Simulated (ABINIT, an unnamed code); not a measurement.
# MoSe2 (P6_3/mmc): changed settings of a GW run in ABINIT, part 2 of 2

Aim: change inputs of a GW run on MoSe2 (P6_3/mmc) and see what moves.

ABINIT 10.8.3; PBE and many-body steps on it, plane waves. Known limits of the many-body steps: not at the basis limit; no spin-orbit coupling; coarse k mesh.

So far. Step 2 (Screening, 6×6×1 mesh, 209 bands, screening to 141.5 eV): Local fields lower ε∞ by 10 %. On a Γ-centred mesh this coarse the value itself is usually too large, while a short band sum pulls it down. Step 3 (Base): The gap on the mesh goes from 0.89 eV to 1.37 eV, a correction of +0.47 eV.

The database entry behind the starting cell has ideal inner coordinates that were not refined, so it need not match the best structure at ambient conditions.

### Step 4. Broadening of the poles

Level of this step: G0W0 on PBE, plane waves, norm-conserving pseudopotentials (ABINIT).

File run.abi:

```
acell 3*1.0 Angstrom
rprim 
  3.287999999975 0.000000000006 0.000000000000
  -1.643999999993 2.847491527619 0.000000000000
  0.000000000000 0.000000000000 12.900000000000
ntypat 2
znucl 42 34
natom 6
typat 1 1 2 2 2 2
xred 
  0.333333333333 0.666666666667 0.250000000000
  0.666666666667 0.333333333333 0.750000000000
  0.333333333333 0.666666666667 0.625000000000
  0.666666666667 0.333333333333 0.125000000000
  0.333333333333 0.666666666667 0.875000000000
  0.666666666667 0.333333333333 0.375000000000
pp_dirpath "pseudos"
pseudos "Mo.upf, Se.upf"
ecut 48
ngkpt 6 6 1
nshiftk 1
shiftk 0 0 0
kptopt 1
chksymbreak 0
istwfk *1
occopt 1
irdwfk 1
optdriver 4
nband 209
gwcalctyp 0
ecutsigx 48
symsigma 1
nkptgw 2
kptgw 
  0.0000000000 0.0000000000 0.0000000000
  0.3333333333 0.3333333333 0.0000000000
bdgw 
  61 64
  61 64
ecuteps 5.2
irdscr 1
ppmodel 1
zcut 0.5 eV
indata_prefix "in"
outdata_prefix "out"
tmpdata_prefix "tmp"
```

On the command line:

```console
> OMP_NUM_THREADS=1 mpirun -n 16 abinit run.abi > log
```

The log of the run:

```text
.Version 10.8.3 of ABINIT. v10.8.2 released Aug 2026.

 Symmetries : space group P6_3/m m c (#194); Bravais hP (primitive hexag.)
[... echo of the input left out ...]
== DATASET  1 ==================================================================
-   mpi_nproc: 16, omp_nthreads: 1 (-1 if OMP is not activated)

--- !DatasetInfo
iteration_state: {dtset: 1, }
dimensions: {natom: 6, nkpt: 7, mband: 209, nsppol: 1, nspinor: 1, nspden: 1, mpw: 12975, }
cutoff_energies: {ecut:  48.0, pawecutdg:  -1.0, }
electrons: {nelect:   1.24000000E+02, charge:   0.00000000E+00, occopt:   1.00000000E+00, tsmear:   1.00000000E-02, }

 SIGMA: Calculation of the GW corrections

 Based on a program developped by R.W. Godby, V. Olevano, G. Onida, and L. Reining.
 Incorporated in ABINIT by V. Olevano, G.-M. Rignanese, and M. Torrent.
.Using double precision arithmetic ; gwpc =  8

[... cell and pseudopotentials left out ...]
--------------------------------------------------------------------------------

 ==== K-mesh for the wavefunctions ====
 Number of points in the irreducible wedge :     7
[... list of points left out ...]
 Together with 24 symmetry operations and time-reversal symmetry
 yields    36 points in the full Brillouin Zone.

 ==== Q-mesh for screening function ====
 Number of points in the irreducible wedge :     7
[... list of points left out ...]
 Together with 24 symmetry operations and time-reversal symmetry
 yields    36 points in the full Brillouin Zone.

 vcoul_init : cutoff-mode = AUXILIARY_FUNCTION
 q-points for optical limit:   1
     1)      0.000010    0.000020    0.000030
 setmesh: FFT mesh size selected  =    36x   36x  160
          total number of points  =       207360

 Number of electrons calculated from density =  124.0000; Expected =  124.0000
[...]
number of omega for Sigma on real axis              0
 max omega for Sigma on real axis  [eV]           0.00
 zcut for avoiding poles [eV]                     0.50

 EPSILON^-1 parameters (SCR file):
 dimension of the eps^-1 matrix on file            463
 dimension of the eps^-1 matrix used               463
 number of plane-waves for wavefunctions         12965
 number of bands                                   209
 number of q-points in IBZ                           7
 number of frequencies                               2
 number of real frequencies                          1
 number of imag frequencies                          1

 matrix elements of self-energy operator (all in [eV])

 Perturbative Calculation

--- !SelfEnergy_ee
iteration_state: {dtset: 1, }
kpoint     : [   0.000,    0.000,    0.000, ]
spin       : 1
KS_gap     :    2.414
QP_gap     :    2.800
Delta_QP_KS:    0.386
data: !SigmaeeData |
     Band     E0 <VxcDFT>   SigX SigC(E0)      Z dSigC/dE  Sig(E)    E-E0       E
       61   8.363 -14.862 -17.033   1.961   0.802  -0.247 -15.030  -0.169   8.195
       62   9.239 -16.961 -17.537   0.917   0.788  -0.270 -16.693   0.268   9.507
       63  11.653 -16.441 -12.097  -3.523   0.796  -0.256 -15.787   0.654  12.307
[...]
--- !SelfEnergy_ee
iteration_state: {dtset: 1, }
kpoint     : [   0.333,    0.333,    0.000, ]
spin       : 1
KS_gap     :    1.376
QP_gap     :    1.819
Delta_QP_KS:    0.443
data: !SigmaeeData |
     Band     E0 <VxcDFT>   SigX SigC(E0)      Z dSigC/dE  Sig(E)    E-E0       E
[...]
63  10.132 -17.558 -13.413  -3.198   0.783  -0.277 -16.816   0.742  10.874
       64  10.132 -17.558 -13.413  -3.198   0.783  -0.277 -16.816   0.742  10.874

== END DATASET(S) ==============================================================
================================================================================

 -outvars: echo values of variables after computation  --------
           etotal      0.0000000000E+00
            nband         209
             nkpt           7
          spgroup         194
 [... the other variables as echoed above ...]

 Calculation completed.
```

This step gave:

```
G0W0 gap on the points computed              : 1.367 eV
starting gap on the mesh                     : 0.8933 eV
k of the valence top                         : 0, 0, 0
k of the conduction bottom                   : 0.3333, 0.3333, 0
Z at the valence top                         : 0.788
Z at the conduction bottom                   : 0.783
least direct G0W0 gap on the computed points : 1.819 eV
```

Against G0W0 in ABINIT (6×6×1 mesh, 209 bands, screening to 141.5 eV, Godby-Needs plasmon pole), the gap moves by +0.000 eV.

### Step 5. Another k mesh than the file's

Changes to run.abi since step 4:

```diff
@@ -19,3 +19,3 @@
 ecut 48
-ngkpt 6 6 1
+ngkpt 7 7 2
 nshiftk 1
@@ -42,3 +42,2 @@
 ppmodel 1
-zcut 0.5 eV
 indata_prefix "in"
```

The log of the run:

```text
.Version 10.8.3 of ABINIT. v10.8.2 released Aug 2026.

 Symmetries : space group P6_3/m m c (#194); Bravais hP (primitive hexag.)
================================================================================
 Values of the parameters that define the memory need of the present run
     intxc =       0    ionmov =       0      iscf =       7    lmnmax =       6
     lnmax =       6     mgfft =     160  mpssoang =       3    mqgrid =    7603
     natom =       6  nloc_mem =       1    nspden =       1   nspinor =       1
    nsppol =       1      nsym =      24    n1xccc =    2501    ntypat =       2
    occopt =       1   xclevel =       2
-    mband =         209        mffmem =           1         mkmem =           1
       mpw =       12967          nfft =      256000          nkpt =          16
================================================================================
  Rough estimation (10% accuracy) of disk space for files :
================================================================================

--------------------------------------------------------------------------------
------------- Echo of variables that govern the present computation ------------
--------------------------------------------------------------------------------
 -outvars: echo values of preprocessed input variables --------
            acell      1.8897261259E+00  1.8897261259E+00  1.8897261259E+00 Bohr

             bdgw          61      64      61      64
      chksymbreak           0
             ecut      4.80000000E+01 Hartree
          ecuteps      5.20000000E+00 Hartree
         ecutsigx      4.80000000E+01 Hartree
          ecutwfn      4.80000000E+01 Hartree
-          fftalg         312
           irdscr           1
           irdwfk           1

[...]
.Using double precision arithmetic ; gwpc =  8

 Real(R)+Recip(G) space primitive vectors, cartesian coordinates (Bohr,Bohr^-1):
 R(1)=  6.2134195  0.0000000  0.0000000  G(1)=  0.1609420  0.0929199  0.0000000
 R(2)= -3.1067098  5.3809791  0.0000000  G(2)=  0.0000000  0.1858398  0.0000000
 R(3)=  0.0000000  0.0000000 24.3774670  G(3)=  0.0000000  0.0000000  0.0410215
 Unit cell volume ucvol=  8.1504307E+02 bohr^3
 Angles (23,13,12)=  9.00000000E+01  9.00000000E+01  1.20000000E+02 degrees

--- Pseudopotential description ------------------------------------------------
- Mo Generated using ONCVPSP code by D. R. Hamann
- 42.00000  14.00000  171031                  znucl, zion, pspdat
12 -101130 2 -1 1640                          pspcod,pspxc,lmax,lloc,mmax
     nproj     2     2     2
  pspatm : epsatm=   15.95693798
         --- l  ekb(1:nproj) -->
[...]
pspatm: atomic psp has been read  and splines computed

- Se Generated using ONCVPSP code by D. R. Hamann
- 34.00000  24.00000  171031                  znucl, zion, pspdat
12 -101130 2 -1 1214                          pspcod,pspxc,lmax,lloc,mmax
     nproj     2     2     2
  pspatm : epsatm=   25.39064422
         --- l  ekb(1:nproj) -->
[...]
1   -7.179526   -2.430107
             2  -10.025082   -4.447563
 pspatm: atomic psp has been read  and splines computed

   1.65510802E+04                                ecore*ucvol(ha*bohr**3)
--------------------------------------------------------------------------------

--- !ERROR
message: |
    Cannot continue, basic dimensions/parameters reported in the header do not agree with input file.
    Check consistency between the content of the WFK external file and the input file.

--- !ERROR
message: |
    Cannot continue, basic dimensions/parameters reported in the header do not agree with input file.
    Check consistency between the content of the WFK external file and the input file.

--- from the log ---
Cannot continue, basic dimensions/parameters reported in the header do not agree with input file.
    Check consistency between the content of the WFK external file and the input file.
```

The run stopped with an error.

The program's words: Cannot continue, basic dimensions/parameters reported in the header do not agree with input file. Check consistency between the content of the WFK external file and the input file.

The fault put into this input: another k mesh than the file's.

### Step 6. The runs together

```csv
run,mesh,bands,screening cutoff (eV),DFT gap (eV),gap on the mesh (eV),direct (eV),ε∞ used
base,6×6×1,209,141.5,0.893,1.367,1.819,15.76
broadening of the poles,6×6×1,209,141.5,0.893,1.367,1.819,15.76
```

### Step 7. Results

| Property | Result |
| --- | --- |
| base | 1.367 eV |
| broadening of the poles | 1.367 eV |
| known limits | not at the basis limit; no spin-orbit coupling; coarse k mesh |

In words: Broadening of the poles: no change against base (keys changed: zcut). Bands and cutoff are finite, so the gap is not at the basis limit. The miss can reach some tenths of an eV and take either sign; the mesh is an error of its own. In the G0W0 runs levels were corrected at 2 k points alone, so a gap called «on the mesh» is the least over those, and an edge elsewhere would be missed. The 6×6×1 mesh is coarse for this cell, which bears on the long-range parts of exchange and screening. The many-body steps are scalar-relativistic: spin-orbit coupling is not in them.

[Paths, hosts, dates, memory and timing lines, banners, echoed tables and standing remarks are left out of the program output.]

[Logs are printed without paths, hosts, clocks, repeated set-up lines and the standing remarks that a program may print on its own settings, such as how far it seeks lower states.]

[Runs of the session that timed out or met a known fault of the program may be left out.]

[Hosts, paths, dates, database ids (printed as entryN), source tags and the programs' standing remarks are cut or masked in the printed files.]

[G0W0 gaps are taken among the corrected bands and points alone; a level outside them can change the order at an edge.]

[Where the unnamed code stands beside ABINIT at settings called matched, ABINIT's density can come from a denser mesh and the files from another edition; pairs whose starting gaps differed by over 0.03 eV were left out, so agreement reads better than it is.]
